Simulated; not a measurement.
# Phonons of HfTc (Pm-3m) against volume, part 2 of 2

Aim: how the phonons of HfTc (Pm-3m) shift with volume, and the thermal expansion that follows.

DFT PBEsol, scalar-relativistic, plane waves, PAW; PAW set dft+soft_1.

So far, highest frequency on the path or at a solved wavevector (cm⁻¹): step 2 (phonons on a q mesh) 205.

### Step 4. Phonons at the other volume, volume ratio 0.97

The phonons are repeated at this volume on the same k and q meshes.

Contents of input.yaml:

```yaml
crystal:
  lattice:
    - [3.1941763636, 0.0, 0.0]
    - [0.0, 3.1941763636, 0.0]
    - [0.0, 0.0, 3.1941763636]
  atoms:
    - { symbol: Hf, position: [0.0, 0.0, 0.0] }
    - { symbol: Tc, position: [0.5, 0.5, 0.5] }
kpoints:
  mp_grid: { grid: [16, 16, 16] }
hamiltonian:
  xc: pbesol
  pseudopotentials: { kind: paw, paw: { Hf: "soft_1/Hf.paw" }, xc_functional: pbe }
scf:
  occupations: { method: methfessel_paxton, width: 0.2 }
output:
  eigenvalues: true
phonons:
  method: dfpt
  qmesh: [4, 4, 4]
  temperatures: { t_max: 1000, t_step: 50 }
  qpath:
    path:
      - [[0.0, 0.0, 0.0], [0.0, 0.5, 0.0], [0.5, 0.5, 0.0], [0.0, 0.0, 0.0], [0.5, 0.5, 0.5], [0.0, 0.5, 0.0]]
      - [[0.5, 0.5, 0.5], [0.5, 0.5, 0.0]]
    npoints: 10
```

On the command line:

```console
> dft run input.yaml --threads 4 --pin off --max-ram 10240MiB --backend cpu --events-out ev --progress --plain --runs-dir out
```

Numbers of over 12 decimals in the logs are rounded to 6 here.

What it wrote:

```text
[...]
Crystal: 2 atoms, lattice volume = 32.589 Å³
Basis set: ecut = 500 eV, 799 PW (Γ), exchange–correlation on 48×48×48 points (8 copies of the dense FFT grid, shifted against one another)
Bands: 25, of which v1, the nominal top of the filled ones, is band 21 counted from 1 (20 counted from 0)
Symmetry: 48 space group operations
k-points: 165 of 4096
[...]
SCF iter   1: F=—  HF=-20938.004855 eV  |F-HF|=—  |Δ(HF+E_count)|=         —  Δρ=9.36e-2  dr2=3.70e0  ethr=3.10e-3  ⟨swp⟩=4.2  Hψ=14637  notcnv=0
[...]
SCF iter  11: F=-20937.349710 eV  HF=-20937.349710 eV  |F-HF|=7.28e-12  |Δ(HF+E_count)|=  7.64e-11  S|Δr|=    0.00e0  Δρ=7.49e-8  dr2=1.59e-12  ethr=1.00e-12  ⟨swp⟩=6.6  Hψ=21514  notcnv=0
[...]
SCF 1 converged in 11 iterations: F = -20937.349710 eV  dr2 = 1.59e-12
[...]
NSCF: frozen V_eff on 165 k-points
[...]
SCF converged after 11 iterations
[...]
Free energy (F): -20937.349710 eV
[...]
Internal energy: -20937.351809 eV  (E = F + TS)
E sigma→0 (E₀):  -20937.350235 eV
Entropy (-TS):   0.002098 eV (1.049 meV/atom)
Fermi energy:    21.762844 eV
[...]
--- Band table (eV; the first three rows and the last of 165) ---
  k-point 0: bands = [... 17 lower, 17.4629, 21.4674, 21.4674, 21.4674, 25.2708, 25.2708, 28.8993, 28.8993]
  k-point 1: bands = [... 17 lower, 17.5375, 21.4560, 21.4560, 21.4977, 25.1437, 25.3126, 28.4260, 28.4260]
  k-point 2: bands = [... 17 lower, 17.7512, 21.4262, 21.4262, 21.5863, 24.7851, 25.4267, 27.5380, 27.5380]
  k-point 164: bands = [... 17 lower, 19.9139, 20.8390, 20.8390, 20.8390, 23.7206, 23.7206, 29.2265, 29.2265]
[...]
ASR residual: 3.976e-5 → 0.000e0 eV/Å²; symmetrization residual: 8.886e-6 eV/Å²
  ASR residual per site (eV/Å²): 3.98e-5 3.12e-5
  Γ frequencies (cm⁻¹): 0.00 0.00 0.00 204.22 204.22 204.22
--- Phonons (arbitrary-q DFPT): 10 irreducible q on the 4×4×4 mesh ---
[...]
interpolated dispersion: 62 rows × 6 modes
[...]
```

Wall time 19 min (4 threads of Arm Neoverse V1, shared host); peak memory 5.5 GiB.

Numbers from this step:

| Quantity | Value |
| --- | --- |
| sum-rule residual before enforcement | 3.98e-5 eV/Å² |
| highest frequency on the path or at a solved wavevector | 219.7 cm⁻¹ |
| mean frequency | 159.3 cm⁻¹ |
| Debye temperature (second moment) | 306 K |
| logarithmic mean frequency | 151.9 cm⁻¹ |
| highest optical mode at the zone centre (no LO-TO term) | 204.2 cm⁻¹ |
| lowest optical zone-centre mode | 204.2 cm⁻¹ |
| lowest mode on the q mesh (acoustic modes at Γ apart) | 57.16 cm⁻¹ |
| zero-point energy per atom | 29.62 meV |
| heat capacity at 300 K | 23.69 J/(mol atoms K) |
| vibrational entropy at 300 K | 33.48 J/(mol atoms K) |

Frequencies (cm⁻¹) solved at each irreducible wavevector; negative means imaginary. Frequencies by wavevector, by row:

```
q in reciprocal lattice units  star  mode 1  mode 2  mode 3  mode 4  mode 5  mode 6
                        0 0 0     1       0       0       0   204.2   204.2   204.2
                     0 0 0.25     6    57.2    57.2   126.7   180.9   180.9   210.8
                     0 0 -0.5     3      96      96   145.4   145.4   188.3   215.2
                  0 0.25 0.25    12    83.2   101.2   149.6   180.1   189.5   212.8
                  0 0.25 -0.5    12   107.5   129.6   153.3   171.6   204.2   216.8
                  0 -0.5 -0.5     3     117   140.8   140.8   206.2   218.7   218.7
               0.25 0.25 0.25     8   112.6   112.6   148.5   189.8   194.6   194.6
               0.25 0.25 -0.5    12   133.9   137.1   152.3   173.2   203.8   208.7
               0.25 -0.5 -0.5     6   141.1   148.9   148.9   188.9   204.8   204.8
               -0.5 -0.5 -0.5     1   167.6   167.6   167.6   175.6   175.6   175.6
```

The highest optical mode at the zone centre (no LO-TO term) is 204.2 cm⁻¹, +11.1 cm⁻¹ against the base run.

### Step 5. Relaxing at another volume, volume ratio 1.03

The volume is scaled by 1.03 and held; symmetry leaves nothing to relax, so this is a single point. The modes can then be followed against volume.

input.yaml, the sections that differ from step 4:

```yaml
crystal:
  lattice:
    - [3.2587225693, 0.0, 0.0]
    - [0.0, 3.2587225693, 0.0]
    - [0.0, 0.0, 3.2587225693]
  atoms:
    - { symbol: Hf, position: [0.0, 0.0, 0.0] }
    - { symbol: Tc, position: [0.5, 0.5, 0.5] }
output:
  forces: true
  stress: true
  eigenvalues: true
  write_density: true
  write_potential: true
  elf: true
  volumetric_format: npy
# kpoints, hamiltonian, scf: as in step 4
# phonons: removed
```

What it wrote:

```text
[...]
Crystal: 2 atoms, lattice volume = 34.605 Å³
Basis set: ecut = 500 eV, 895 PW (Γ), exchange–correlation on 48×48×48 points (8 copies of the dense FFT grid, shifted against one another)
Bands: 25, of which v1, the nominal top of the filled ones, is band 21 counted from 1 (20 counted from 0)
Symmetry: 48 space group operations
[...]
k-points: 165 of 4096
[...]
--- Band table (eV; the first three rows and the last of 165) ---
  k-point 0: bands = [... 17 lower, 16.4047, 20.0879, 20.0879, 20.0879, 23.6639, 23.6639, 27.0205, 27.0205]
  k-point 1: bands = [... 17 lower, 16.4708, 20.0767, 20.0767, 20.1157, 23.5506, 23.7005, 26.5873, 26.5873]
  k-point 2: bands = [... 17 lower, 16.6596, 20.0471, 20.0471, 20.1970, 23.2292, 23.7985, 25.7673, 25.7673]
  k-point 164: bands = [... 17 lower, 18.5411, 19.4791, 19.4791, 19.4791, 22.1409, 22.1409, 27.3516, 27.3516]
[key lines of the parts left out:]
SCF converged after 9 iterations
Free energy (F): -20937.351634 eV
Fermi energy:    20.301197 eV
P = ⅓ Tr σ = -5.6436 GPa (-56.436 kbar)
```

The job ended after 3.5 s (4 threads; peak memory 0.45 GiB).

Numbers from this step:

```
pressure        : -5.644 GPa
volume per atom : 17.30 Å³
```

The run ends at a pressure of -5.64 GPa.

### Step 6. Phonons at the other volume, volume ratio 1.03

The phonons are repeated at this volume on the same k and q meshes.

input.yaml, the sections that differ from step 5:

```yaml
output:
  eigenvalues: true
phonons:
  method: dfpt
  qmesh: [4, 4, 4]
  temperatures: { t_max: 1000, t_step: 50 }
  qpath:
    path:
      - [[0.0, 0.0, 0.0], [0.0, 0.5, 0.0], [0.5, 0.5, 0.0], [0.0, 0.0, 0.0], [0.5, 0.5, 0.5], [0.0, 0.5, 0.0]]
      - [[0.5, 0.5, 0.5], [0.5, 0.5, 0.0]]
    npoints: 10
# crystal, kpoints, hamiltonian, scf: as in step 5
```

What it wrote:

```text
[...]
Crystal: 2 atoms, lattice volume = 34.605 Å³
Basis set: ecut = 500 eV, 895 PW (Γ), exchange–correlation on 48×48×48 points (8 copies of the dense FFT grid, shifted against one another)
Bands: 25, of which v1, the nominal top of the filled ones, is band 21 counted from 1 (20 counted from 0)
Symmetry: 48 space group operations
k-points: 165 of 4096
[...]
k-point 164: bands = [... 17 lower, 18.5411, 19.4791, 19.4791, 19.4791, 22.1409, 22.1409, 27.3516, 27.3516]
[...]
ASR residual: 5.239e-5 → 0.000e0 eV/Å²; symmetrization residual: 7.078e-6 eV/Å²
  ASR residual per site (eV/Å²): 3.04e-5 5.24e-5
  Γ frequencies (cm⁻¹): 0.00 0.00 0.00 182.58 182.58 182.58
--- Phonons (arbitrary-q DFPT): 10 irreducible q on the 4×4×4 mesh ---
[...]
interpolated dispersion: 62 rows × 6 modes
[...]
[key lines of the parts left out:]
SCF converged after 11 iterations
Free energy (F): -20937.351634 eV
Fermi energy:    20.301205 eV
```

Wall time 20 min (4 threads); peak memory 5.7 GiB; 79 min of CPU time.

Numbers from this step:

```
sum-rule residual before enforcement                    : 5.24e-5 eV/Å²
highest frequency on the path or at a solved wavevector : 195.7 cm⁻¹
mean frequency                                          : 143.9 cm⁻¹
Debye temperature (second moment)                       : 276 K
logarithmic mean frequency                              : 137.6 cm⁻¹
highest optical mode at the zone centre (no LO-TO term) : 182.6 cm⁻¹
lowest optical zone-centre mode                         : 182.6 cm⁻¹
lowest mode on the q mesh (acoustic modes at Γ apart)   : 50.65 cm⁻¹
zero-point energy per atom                              : 26.76 meV
heat capacity at 300 K                                  : 23.92 J/(mol atoms K)
vibrational entropy at 300 K                            : 35.83 J/(mol atoms K)
```

The highest optical mode at the zone centre (no LO-TO term) is 182.6 cm⁻¹, -10.5 cm⁻¹ against the base run.

### Step 7. Grüneisen parameters

The Grüneisen parameter of a mode is minus the logarithmic change of its frequency with volume, −d ln ω / d ln V; weighted by heat capacity it gives the expansion.

Numbers from this step:

- bulk modulus: 203.4 GPa

Phonon branches along the path, in cm⁻¹:

```
    point  branch 1  branch 2  branch 3  branch 4  branch 5  branch 6
        Γ         0         0         0       193       193       193
  halfway        54        54       121       172       172       199
        X        90        90       139       139       179       205
  halfway       102       125       148       166       192       204
        M       111       136       136       200       204       204
  halfway        79        98       142       172       181       200
        Γ         0         0         0       193       193       193
  halfway       108       108       142       180       184       184
        R       160       160       160       166       166       166
  halfway       129       130       147       164       192       196
        X        90        90       139       139       179       205
jump to R       160       160       160       166       166       166
  halfway       134       143       143       180       192       192
        M       111       136       136       200       204       204
```

The same for volume x 0.97:

```
point  branch 1  branch 2  branch 3  branch 4  branch 5  branch 6
    Γ         0         0         0       204       204       204
    X        96        96       145       145       188       215
    M       117       141       141       206       219       219
    Γ         0         0         0       204       204       204
    R       168       168       168       176       176       176
    X        96        96       145       145       188       215
    R       168       168       168       176       176       176
    M       117       141       141       206       219       219
```

The same for volume x 1.03:

```
point  branch 1  branch 2  branch 3  branch 4  branch 5  branch 6
    Γ         0         0         0       183       183       183
    X        84        84       133       133       170       196
    M       106       132       132       190       190       194
    Γ         0         0         0       183       183       183
    R       152       152       152       156       156       156
    X        84        84       133       133       170       196
    R       152       152       152       156       156       156
    M       106       132       132       190       190       194
```

The first set of phonon branches as a text plot (rows in cm⁻¹):

```
    215 |
    206 |    ****************                         ****     **
    197 |****       ******   ******                 **        ***
    188 |***      ** *   ****  *** **********     *****     ***
    179 |      ***  *     *  ***     ** **** *   *     *** ***
    169 |   *              ***         *    ********      **
    160 |    **    *                         ****   **    *
    151 |         **      ***               **  *** ****   *
    142 |    * **** *** **   *          *****     **   ***  ****
    133 |           ******             *           **        *  *
    124 |   *             *   *          **          *        *
    114 |          *   **  **        **               *        **
    105 |         * ***  **             *              *
     96 |        ***       *** *                        *
     87 |      ***                     *                 *
     78 |  *                 **     *
     69 |     *               * *    **
     60 |    *                 *
     50 | * *                  *    *
     41 |                       *  *
     32 |  *                    **
     23 |**                      * *
     14 |*                       *
      5 |                         *
         Γ      X      M          Γ            R        X|R     M
```

Mode Grueneisen parameter -dln(w)/dln(V), modes matched by rank; at Γ the acoustic branches take the value of a neighbouring point of the path. Mode grüneisen parameters along the path, in :

```
    point  branch 1  branch 2  branch 3  branch 4  branch 5  branch 6
        Γ      1.79      1.79      1.47      1.86      1.86      1.86
  halfway      2.01      2.01      1.48      1.64      1.64      1.86
        X      2.13      2.13      1.46      1.46      1.65      1.58
  halfway      1.75      1.31      1.25      1.16      2.08      1.95
        M      1.68      1.05      1.05      1.37      2.35      2.04
  halfway      1.73      1.00      1.76      1.52      1.53      2.10
        Γ      1.78      1.00      1.73      1.86      1.86      1.86
  halfway      1.29      1.29      1.42      1.76      1.97      1.97
        R      1.59      1.59      1.59      2.00      2.00      2.00
  halfway      1.33      1.63      1.20      1.80      2.05      2.05
        X      2.13      2.13      1.46      1.46      1.65      1.58
jump to R      1.59      1.59      1.59      2.00      2.00      2.00
  halfway      1.73      1.34      1.34      1.72      2.20      2.20
        M      1.68      1.05      1.05      1.37      2.35      2.04
```

The mode Grüneisen parameters as a text plot (rows in , shown from 1.0 to 2.3 only):

```
   2.30 |            **  *                                    **
   2.24 |                 *
   2.19 |           **  ** **                                *
   2.13 |      **                                 **     *  *   *
   2.07 |    **  *  *        *             **    ****   *  *
   2.02 |   *          *      *          **  *****      * *
   1.96 |          *      *    *        ***  *  * *  *    **
   1.91 | **      *             *    ***           *  *
   1.85 |* ***    **           ********                *    *
   1.80 |**        *          * ****   *            * **
   1.74 |  *  *   *        *** ****     *          *   *     **
   1.69 |        *  ******     *                  *  ****   *  **
   1.63 |   *  ** *       *** **    *        *  **  *   ***
   1.58 |    *  **         **               *****     *  * *
   1.52 |    **              **            *     *   ***   *
   1.47 |****  *** *                 ***                **
   1.41 |        **                     *** *     *     *   *
   1.36 |          *   *  ***                                **
   1.30 |         *                     *          **  *        *
   1.25 |                                ***
   1.19 |          **    **         ****            * *       **
   1.14 |            *  *                            *
   1.08 |           *** **         *                           **
   1.03 |              ********* **
         Γ      X      M          Γ            R        X|R     M
```

(dS/dlnV)/C_V. The thermodynamic Grueneisen parameter by temperature:

```
temperature (K)  thermodynamic Grueneisen parameter
             50                                1.58
            100                                1.62
            150                                1.64
            200                                1.64
            250                                1.64
            300                                1.65
            350                                1.65
            400                                1.65
            450                                1.65
            500                                1.65
            550                                1.65
            600                                1.65
            650                                1.65
            700                                1.65
            750                                1.65
            800                                1.65
            850                                1.65
            900                                1.65
            950                                1.65
           1000                                1.65
```

Gamma C_V/(B V) at the static volume. Volume expansion against temperature:

```
temperature (K)  volume expansion (1e-6/K)
             50                       5.45
            100                       13.3
            150                       16.5
            200                       17.9
            250                       18.6
            300                       19.0
            350                       19.3
            400                       19.4
            450                       19.6
            500                       19.6
            550                       19.7
            600                       19.7
            650                       19.8
            700                       19.8
            750                       19.8
            800                       19.9
            850                       19.9
            900                       19.9
            950                       19.9
           1000                       19.9
```

### Step 8. Outcome

```
bulk modulus                               : 203 GPa
thermodynamic Grüneisen parameter at 300 K : 1.645
volume expansion at 300 K, estimated       : 19.04 × 10⁻⁶ K⁻¹
```

What this shows: By this estimate the volume grows by 19.0 × 10⁻⁶ per kelvin at 300 K. The highest optical mode at Γ goes from 204 to 183 cm⁻¹ as the cell grows, a Grüneisen parameter of 1.87. Mode parameters on the path run from 0.97 to 2.4, with a median of 1.7. Branches are matched by rank, so values near crossings are rough. The expansion is the Grüneisen estimate at the static volume, with the static bulk modulus. With no gap, or one that is small against the smearing, the frequencies hang on the k mesh and the smearing, most of all near Kohn anomalies. The phonon runs are without spin polarisation, although the cell has an odd electron count. Spin-orbit coupling is left out, which can matter for the heavy elements here. The PAW files were made for PBE and serve the other functionals too.

[Logs are printed without paths, hosts, clocks, repeated set-up lines and the standing remarks that a program may print on its own settings, such as how far it seeks lower states.]

[Hosts, paths, dates, database ids (printed as entryN), source tags and the programs' standing remarks are cut or masked in the printed files.]
